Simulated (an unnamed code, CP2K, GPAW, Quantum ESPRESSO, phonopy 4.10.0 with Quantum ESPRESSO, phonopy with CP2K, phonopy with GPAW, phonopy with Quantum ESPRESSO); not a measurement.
# C (Diamond): bases and programs for finite displacements

Aim: the phonons of C (Diamond) from the forces of several programs and bases.

Main program and level: Quantum ESPRESSO 7.5; DFT LDA, scalar-relativistic, plane waves, JTH PAW pseudopotentials (first level).

## 1. Starting point

The structure is cubic, space group Fd-3m (No. 227). Conventional cell: a = 3.567 Å, b = 3.567 Å, c = 3.567 Å, α = 90.00°, β = 90.00°, γ = 90.00°. Nearest to C lie 4 C at 1.54 Å.

## 2. A first look

A cheap run with smearing and empty bands tells whether the crystal has a gap, which sets the smearing width and the k meshes later on.

This step: DFT LDA, scalar-relativistic, plane waves, PAW; PAW set soft_1 (unnamed code).

input.yaml reads:

```yaml
crystal:
  lattice:
    - [-1.78337, 0.0, 1.78337]
    - [0.0, 1.78337, 1.78337]
    - [-1.78337, 1.78337, 0.0]
  atoms:
    - { symbol: C, position: [0.5, 0.5, 0.5] }
    - { symbol: C, position: [0.25, 0.25, 0.25] }
kpoints:
  mp_grid: { grid: [8, 8, 8] }
hamiltonian:
  xc: lda
  pseudopotentials: { kind: paw, paw: { folder: soft_1 }, xc_functional: pbe }
scf:
  occupations: { method: gaussian, width: 0.1 }
output:
  forces: true
  stress: true
  eigenvalues: true
```

Run with:

```bash
$ dft run input.yaml --threads 4 --pin off --max-ram 9216MiB --backend cpu --events-out ev --progress --plain --runs-dir out
```

Numbers of over 12 decimals in the logs are rounded to 6 here.

The log of the run:

```text
Engine: dft, aarch64-unknown-linux-gnu
Pseudopotentials: kind: paw
Pseudopotential: C, paw, valence charge 4, recommended cutoff 420 eV (normal), soft_1/C.paw
Functional definition: SPW92
  exchange = slater_x
  correlation = pw_c
Crystal: 2 atoms, lattice volume = 11.344 Å³
Basis set: ecut = 420 eV, 229 PW (Γ)
Bands: 8, of which v1, the nominal top of the filled ones, is band 4 counted from 1 (3 counted from 0)
Symmetry: 48 space group operations
Space group: Fd-3m (ITA 227), of the structure as read, at distance tolerance 2.2e-5 Å
k-points: 29 of 512
Non-local potential: C, projectors of the file, l = 0: 2, l = 1: 2, l = 2: 1
PAW form: soft (Blöchl's): semilocal exchange-correlation on the pseudo side does not see the compensation charge
PAW frozen core: C, regenerated for the run's functional, and the local potential with it (the file was generated under x = pbe(κ = 0.804, μ = 0.219515), c = pbe(β = 0.066725))
[...]
E_ewald      = -347.961363
  E_core_change = 0.125665  (= ΣΔE_core)
  E_smearing   = -0.000000  (= −TS)
  E_closure    = -0.000000  (closes the sum)
  Σ components = -485.975572   (vs F -485.975572, Δ=0.00e0)
--- Forces (eV/Å), atoms counted from 1 ---
  atom   1  C      0.00000000    -0.00000000    -0.00000000
  atom   2  C      0.00000000     0.00000000    -0.00000000
  max |Σ_I F_I| component: 1.11e-16 eV/Å
--- Stress (GPa, compression-positive) ---
      -13.191412       0.000000       0.000000
        0.000000     -13.191412       0.000000
        0.000000      -0.000000     -13.191412
  P = ⅓ Tr σ = -13.1914 GPa (-131.914 kbar)
--- Band table (eV; the first three rows and the last of 29) ---
  k-point 0: bands = ["-8.2429", "13.0937", "13.0937", "13.0937", "18.6328", "18.6328", "18.6328", "26.5699"]
  k-point 1: bands = ["-7.8108", "10.7026", "12.4417", "12.4417", "19.4850", "19.4850", "19.9290", "26.8680"]
  k-point 2: bands = ["-6.5271", "6.5545", "11.3485", "11.3485", "20.8146", "20.8146", "21.2697", "27.6251"]
  k-point 28: bands = ["1.3049", "1.3049", "4.7283", "4.7283", "23.5364", "23.5364", "25.3956", "25.3956"]
[key lines of the parts left out:]
SCF converged after 6 iterations
Free energy (F): -485.975572 eV
Fermi energy:    15.146378 eV
```

The job ended after 0.74 s (4 threads of Arm Neoverse V1, shared host; peak memory 0.22 GiB; 0.97 s of CPU time).

Worked out from the results:

* pressure: -13.19 GPa
* gap on the k-mesh: 4.107 eV
* volume per atom: 5.672 Å³

A gap of 4.1 eV opens on this mesh, so the crystal is taken as an insulator; the start stands at -13 GPa.

## 3. The level's own cell, Quantum ESPRESSO LDA

A level has its own equilibrium cell, which is sought here; levels that aren't relaxed below take the first one's cell. Plane waves with JTH PAW potentials: the basis doesn't move with the atoms and converges with the cutoff.

This step: DFT LDA, scalar-relativistic, plane waves, JTH PAW pseudopotentials (Quantum ESPRESSO 7.5).

relax.py reads:

```python
import os
import numpy as np
from ase.io import read, write
from ase.calculators.espresso import Espresso, EspressoProfile
from ase.constraints import FixSymmetry
from ase.optimize import BFGS
from ase.filters import FrechetCellFilter

def calculator(label):
    return Espresso(profile=EspressoProfile(command='mpirun -n 4 pw.x -nk 4', pseudo_dir=os.path.abspath('pseudo')), directory=label,
                    pseudopotentials={'C': 'C.upf'}, kpts=(10, 10, 10),
                    input_data=dict(ecutwfc=68.0, ecutrho=340.0, occupations='smearing', smearing='gaussian', degauss=0.002, conv_thr=1e-10,
                                    mixing_beta=0.7, electron_maxstep=200, tprnfor=True, tstress=True))

atoms = read('POSCAR')
atoms.set_constraint(FixSymmetry(atoms, symprec=1e-3))
atoms.calc = calculator('relax')
opt = BFGS(FrechetCellFilter(atoms), trajectory='relax.traj')
if not opt.run(fmax=0.002, steps=80):
    raise RuntimeError('relaxation not converged')
print('cell', atoms.cell.cellpar().round(4), 'volume per atom', round(atoms.get_volume() / len(atoms), 4))
```

POSCAR reads:

```
C 
 1.0000000000000000
    -1.7833699999999999    0.0000000000000000    1.7833699999999999
     0.0000000000000000    1.7833699999999999    1.7833699999999999
    -1.7833699999999999    1.7833699999999999    0.0000000000000000
 C  
   2
Direct
  0.5000000000000000  0.5000000000000000  0.4999999999999999
  0.2500000000000000  0.2500000000000000  0.2500000000000000
```

Run with:

```bash
$ python relax.py
```

The log of the run:

```text
[clock times left out]
Step          Energy          fmax
BFGS:    0     -484.976285        0.494638
BFGS:    1     -484.985030        0.331630
BFGS:    2     -484.992006        0.008996
BFGS:    3     -484.992011        0.000167
cell [ 2.4956  2.4956  2.4956 60.     60.     60.    ] volume per atom 5.4955
```

Step by step:

```
step  energy less that of the first step (eV)  volume (Å³)
   1                                   0.0000        11.34
   2                                  -0.0087        11.22
   3                                  -0.0157        10.98
   4                                  -0.0157        10.99
```

```
conventional cell, symmetrised  before  after  change
                         a (Å)   3.567  3.529  -1.0 %
                         b (Å)   3.567  3.529  -1.0 %
                         c (Å)   3.567  3.529  -1.0 %
              volume (Å³/atom)    5.67   5.50  -3.1 %
```

Final coordinates:

```
CELL_PARAMETERS angstrom
-1.76469 0.00000 1.76469
0.00000 1.76469 1.76469
-1.76469 1.76469 0.00000
ATOMIC_POSITIONS crystal
C 0.50000 0.50000 0.50000
C 0.25000 0.25000 0.25000
```

Worked out from the results:

| Item | Value |
| --- | --- |
| volume per atom | 5.495 Å³ |

The cutoff is raised for this step, since the stress converges more slowly than the forces and a low one would shrink the cell.

## 4. Forces on displaced supercells, Quantum ESPRESSO LDA (own cell)

Moving one atom of a 2×2×2 supercell by 0.03 Å and reading all forces gives a row of force constants; symmetry keeps the number of cells small.

forces.py reads:

```python
import os
import numpy as np
from ase.io import read, write
from ase.calculators.espresso import Espresso, EspressoProfile
from glob import glob

def calculator(label):
    return Espresso(profile=EspressoProfile(command='mpirun -n 4 pw.x -nk 4', pseudo_dir=os.path.abspath('pseudo')), directory=label,
                    pseudopotentials={'C': 'C.upf'}, kpts=(5, 5, 5),
                    input_data=dict(ecutwfc=50.0, ecutrho=250.0, occupations='smearing', smearing='gaussian', degauss=0.002, conv_thr=1e-10,
                                    mixing_beta=0.7, electron_maxstep=200, tprnfor=True, tstress=False))

forces = []
for name in sorted(glob('POSCAR-*')):
    atoms = read(name, format='vasp')
    atoms.calc = calculator(name.replace('POSCAR', 'disp'))
    forces.append(atoms.get_forces())
    print(name, 'energy', round(atoms.get_potential_energy(), 6), 'eV  largest force', round(float(abs(forces[-1]).max()), 5), 'eV/A', flush=True)
np.save('forces.npy', np.array(forces))
```

POSCAR reads:

```
C 
 1.0000000000000000
    -1.7646874000000001    0.0000000000000000    1.7646873999999997
     0.0000000000000000    1.7646874000000008    1.7646874000000001
    -1.7646874000000006    1.7646874000000012    0.0000000000000000
 C  
   2
Direct
  0.5000000000000000  0.5000000000000000  0.5000000000000000
  0.2500000000000000  0.2500000000000000  0.2500000000000000
```

displace.py reads:

```python
import phonopy
from phonopy.interface.calculator import read_crystal_structure, write_supercells_with_displacements

cell, info = read_crystal_structure('POSCAR', interface_mode='vasp')
ph = phonopy.Phonopy(cell, supercell_matrix=[2, 2, 2], primitive_matrix='P')
ph.generate_displacements(distance=0.03)
write_supercells_with_displacements('vasp', ph.supercell, ph.supercells_with_displacements)
ph.save('phonopy_disp.yaml')
print(len(ph.supercells_with_displacements), 'displaced supercells of', len(ph.supercell), 'atoms')
```

Run with:

```bash
$ python displace.py
$ python forces.py
```

The log of the run:

```text
POSCAR-001 energy -3879.853267 eV  largest force 0.99379 eV/A
```

The largest force component is 0.99 eV/Å. The forces are taken at 50 Ry, well under the cutoff of the relaxation, so they carry a larger basis error.

## 5. Force constants by phonopy, Quantum ESPRESSO LDA (own cell)

Forces over shifts give the constants, symmetry fills in the rest, and the drift of the forces is removed so that the acoustic modes vanish at Γ. Only wavevectors that fit the supercell are exact.

phonons.py reads:

```python
import numpy as np
import phonopy

ph = phonopy.load('phonopy_disp.yaml', produce_fc=False, is_nac=False)
f = np.load('forces.npy')
ph.forces = f - f.mean(axis=1, keepdims=True)
ph.produce_force_constants()
ph.symmetrize_force_constants()
ph.run_mesh([2, 2, 2], is_gamma_center=True)
for q, w, x in zip(ph.mesh.qpoints, ph.mesh.weights, ph.mesh.frequencies):
    print('q', np.round(q, 4), 'weight', w, 'THz', np.round(x, 3))
ph.run_mesh([15, 15, 15], is_gamma_center=True)
ph.run_thermal_properties(temperatures=[100, 300], cutoff_frequency=0.05)
for t, F, S, C in zip(*ph.thermal_properties.thermal_properties):
    print(f'T {t:.0f} K  F {F:.3f} kJ/mol  S {S:.3f} J/K/mol  Cv {C:.3f} J/K/mol')
```

Run with:

```bash
$ python phonons.py
```

The log of the run:

```text
q [0. 0. 0.] weight 1 THz [-0.     0.     0.    39.737 39.737 39.737]
q [-0.5  0.   0. ] weight 4 THz [16.511 16.511 32.382 36.987 36.987 37.953]
q [-0.5 -0.5  0. ] weight 3 THz [23.645 23.645 33.015 33.015 36.617 36.617]
T 100 K  F 35.409 kJ/mol  S 0.205 J/K/mol  Cv 0.681 J/K/mol
T 300 K  F 34.985 kJ/mol  S 5.260 J/K/mol  Cv 12.620 J/K/mol
```

Numbers from this step:

```yaml
share_of_modes_beyond_3i_cm_minus1_on_the_dense_interpolated_mesh: 0
lowest_frequency_on_the_path: 0 cm⁻¹
highest_optical_zone_centre_mode_no_lo_to_term: 1325 cm⁻¹
lowest_optical_zone_centre_mode: 1325 cm⁻¹
lowest_mode_on_the_q_mesh_acoustic_ones_at_the_zone_centre_apart: 550.8 cm⁻¹
```

No LO-TO term; unit eigenvectors of the mass-weighted matrix. Modes at Γ:

```
mode  frequency (cm⁻¹)  symmetry
   1               0.0       T1u
   2               0.0       T1u
   3               0.0       T1u
   4            1325.5       T2g
   5            1325.5       T2g
   6            1325.5       T2g
```

Displacements in mode 5 (1325.5 cm⁻¹), the largest set to 1:
```
C1   0.00  1.00 -0.39
C2   0.00 -1.00  0.39
```

Frequencies (cm⁻¹) at each irreducible wavevector; negative means imaginary. Frequencies by wavevector:

```
q (fractions)  star  mode 1  mode 2  mode 3  mode 4  mode 5  mode 6
        0 0 0     1       0       0       0    1325    1325    1325
     -0.5 0 0     4   550.8   550.8    1080    1234    1234    1266
  -0.5 -0.5 0     3   788.7   788.7    1101    1101    1221    1221
```

Phonopy, no LO-TO term. The phonon branches at the labelled points (cm⁻¹):

```
    point  branch 1  branch 2  branch 3  branch 4  branch 5  branch 6
        Γ         0         0         0      1326      1326      1326
  halfway       483       483       743      1255      1255      1353
        X       789       789      1101      1101      1221      1221
  halfway       773       843      1091      1112      1192      1227
        U       726       952      1061      1124      1142      1239
jump to K       726       952      1061      1124      1142      1239
  halfway       432       558       766      1268      1275      1318
        Γ         0         0         0      1326      1326      1326
  halfway       369       369       691      1286      1286      1336
        L       551       551      1080      1234      1234      1266
  halfway       647       777      1087      1163      1215      1234
        W       866       866      1100      1100      1177      1177
  halfway       825       825      1101      1101      1201      1201
        X       789       789      1101      1101      1221      1221
```

The phonon branches as a text plot (rows in cm⁻¹):

```
   1325 |***********            ****************
   1269 |    ***    *     ********          *********
   1212 |       **   *****   **                  *********  *****
   1156 |         ***   *****                         *  ***
   1100 |          ****** **                     ****************
   1043 |         *      ***                    *
    987 |                 ****
    930 |        *       *  * *                *        **
    874 |               *      *              *        *  ***
    818 |       *     **     *                           *   ****
    761 |      *   *******    * *            *        * *
    705 |         *       **                *        * *
    648 |     *  *          *  * *                  * *
    592 |                    *             *       ***
    536 |    *  *             * * *             ****
    479 |      *               * *        *   **
    423 |     *                 *  *         *
    367 |   *                    **      *  *
    310 |    *                    * *      *
    254 |  **                      *    * *
    197 |                          **    *
    141 | **                        *** *
     85 | *                          **
     28 |*                             *
         Γ           X  U|K            Γ         L        W     X
```

The lowest mode on the 2×2×2 mesh, acoustic ones at Γ apart, lies at 551 cm⁻¹.

## 6. The level's own cell, GPAW LDA

A level has its own equilibrium cell, which is sought here; levels that aren't relaxed below take the first one's cell. Plane waves don't move with the atoms and converge with the cutoff; the PAW setups add fixed atomic parts.

This step: DFT LDA, scalar-relativistic, plane waves, GPAW PAW setups (GPAW 26.7.0).

relax.py reads:

```python
import os
import numpy as np
from ase.io import read, write
from gpaw import GPAW, PW, FermiDirac
from ase.constraints import FixSymmetry
from ase.optimize import BFGS
from ase.filters import FrechetCellFilter

def calculator(label):
    return GPAW(mode=PW(850), xc='LDA', kpts={'size': (10, 10, 10), 'gamma': True}, occupations=FermiDirac(0.01),
                convergence={'forces': 1e-4, 'density': 1e-7}, maxiter=200, txt=label + '.txt')

atoms = read('POSCAR')
atoms.set_constraint(FixSymmetry(atoms, symprec=1e-3))
atoms.calc = calculator('relax')
opt = BFGS(FrechetCellFilter(atoms), trajectory='relax.traj')
if not opt.run(fmax=0.002, steps=80):
    raise RuntimeError('relaxation not converged')
print('cell', atoms.cell.cellpar().round(4), 'volume per atom', round(atoms.get_volume() / len(atoms), 4))
```

POSCAR is that of step 4.

Run with:

```bash
$ mpirun -n 4 gpaw python relax.py
```

The log of the run:

```text
[clock times left out]
Step          Energy          fmax
BFGS:    0      -20.295090        0.020402
BFGS:    1      -20.295119        0.013330
BFGS:    2      -20.295207        0.000023
cell [ 2.4967  2.4967  2.4967 60.     60.     60.    ] volume per atom 5.5024
cell [ 2.4967  2.4967  2.4967 60.     60.     60.    ] volume per atom 5.5024
cell [ 2.4967  2.4967  2.4967 60.     60.     60.    ] volume per atom 5.5024
cell [ 2.4967  2.4967  2.4967 60.     60.     60.    ] volume per atom 5.5024
```

Little changed from the start: no atom moved by 0.005 Å and no cell edge by 0.1 %.

Numbers from this step:

| Quantity | Value |
| --- | --- |
| volume per atom | 5.502 Å³ |

Its volume is 0.1 % above that of the first level. The cutoff is raised for this step, since the stress converges more slowly than the forces and a low one would shrink the cell.

## 7. Displaced cells, GPAW LDA (own cell)

forces.py reads:

```python
import os
import numpy as np
from ase.io import read, write
from gpaw import GPAW, PW, FermiDirac
from glob import glob
from ase.parallel import parprint, world

def calculator(label):
    return GPAW(mode=PW(650), xc='LDA', kpts={'size': (5, 5, 5), 'gamma': True}, occupations=FermiDirac(0.01),
                convergence={'forces': 1e-4, 'density': 1e-7}, maxiter=200, txt=label + '.txt')

forces = []
for name in sorted(glob('POSCAR-*')):
    atoms = read(name, format='vasp')
    atoms.calc = calculator(name.replace('POSCAR', 'disp'))
    forces.append(atoms.get_forces())
    parprint(name, 'energy', round(atoms.get_potential_energy(), 6), 'eV  largest force', round(float(abs(forces[-1]).max()), 5), 'eV/A', flush=True)
if world.rank == 0:
    np.save('forces.npy', np.array(forces))
```

POSCAR reads:

```
C 
 1.0000000000000000
    -1.7654293999999993    0.0000000000000000    1.7654293999999997
     0.0000000000000000    1.7654294000000004    1.7654293999999990
    -1.7654293999999993    1.7654294000000010    0.0000000000000000
 C  
   2
Direct
  0.4999999999999999  0.5000000000000001  0.5000000000000000
  0.2500000000000000  0.2500000000000001  0.2500000000000000
```

displace.py is that of step 4.

Run with:

```bash
$ python displace.py
$ mpirun -n 4 gpaw python forces.py
```

The log of the run:

```text
POSCAR-001 energy -162.178319 eV  largest force 0.99515 eV/A
```

Numbers from this step:

- net force left over, by displaced cell: 0 eV/Å

The largest force component is 1.00 eV/Å. The forces are taken at 650 eV, well under the cutoff of the relaxation, so they carry a larger basis error.

(Part 1 of 3 ends here.)

[Host names and launcher messages were left out of these logs when they were recorded.]

[Logs are printed without paths, hosts, clocks, repeated set-up lines and the standing remarks that a program may print on its own settings, such as how far it seeks lower states.]

[Hosts, paths, dates, database ids (printed as entryN), source tags and the programs' standing remarks are cut or masked in the printed files.]
